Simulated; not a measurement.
# Calculated records

SnPt3 (Pm-3m): phonon-mediated transition temperature. Symmetry: Pm-3m, No. 221, cubic system. Conventional cell: a = 4.006 Å, b = 4.006 Å, c = 4.006 Å, α = 90.00°, β = 90.00°, γ = 90.00°. Nearest to Sn lie 12 Pt at 2.83 Å. Nearest to Pt lie 4 Sn at 2.83 Å and 8 Pt at 2.83 Å. Farther neighbours are not listed. The calculation used DFT PBEsol, scalar-relativistic, plane waves, PAW, with cutoff 420 eV, 8×8×8 k-mesh, Fermi-Dirac occupations, smearing width 0.25 eV, 12×12×12 scattering mesh, 2×2×2 q-mesh in one of its runs. The meshes are q 2×2×2, k 8×8×8, scattering 12×12×12, the coupling constant λ is 0.222 and the log mean phonon energy ħω_log is 7.23 meV. It took 10 runs, 15 min in all on 4 threads of Arm Neoverse V2, shared host (the runs of this entry). In the last run (PBEsol, q 2×2×2, k 8×8×8, scattering 12×12×12), with λ = 0.22 and ħω_log = 7.23 meV, Tc at μ* = 0.13 is under 1 mK by the formulas. In that run Allen and Dynes's formula gives no transition above 0.05 K at μ* = 0.10 or more. The program's warnings: eigensolver not converged. A wide smearing, an electronic temperature of thousands of kelvin, holds the lattice stable and may only mask the instability. The resistivity is not converged: the component that moves most changes by 37 % between the two finest meshes at 300 K. No spin–orbit coupling, which matters for Pt. By the run's own test λ is not converged in the fine mesh: it moves by 53 % between the two finest, and by up to 717 % in the other runs. The run's transport test calls it not converged in the mesh; ρ(300 K) moves by 37 % in the component that moves most. μ* is a typed number, phonons are harmonic, and spin fluctuations are left out; with λ this near or under μ*(1 + 0.62 λ), the formulas give Tc only to its order of magnitude, or none.

```xyz
4
Lattice="4.0063 0.0000 0.0000 0.0000 4.0063 0.0000 0.0000 0.0000 4.0063" Properties=species:S:1:pos:R:3 pbc="T T T"
Sn    0.0000    0.0000    0.0000
Pt    0.0000    2.0032    2.0032
Pt    2.0032    0.0000    2.0032
Pt    2.0032    2.0032    0.0000
```

[Logs are printed without paths, hosts, clocks, repeated set-up lines and the standing remarks that a program may print on its own settings, such as how far it seeks lower states.]

[Hosts, paths, dates, database ids (printed as entryN), source tags and the programs' standing remarks are cut or masked in the printed files.]
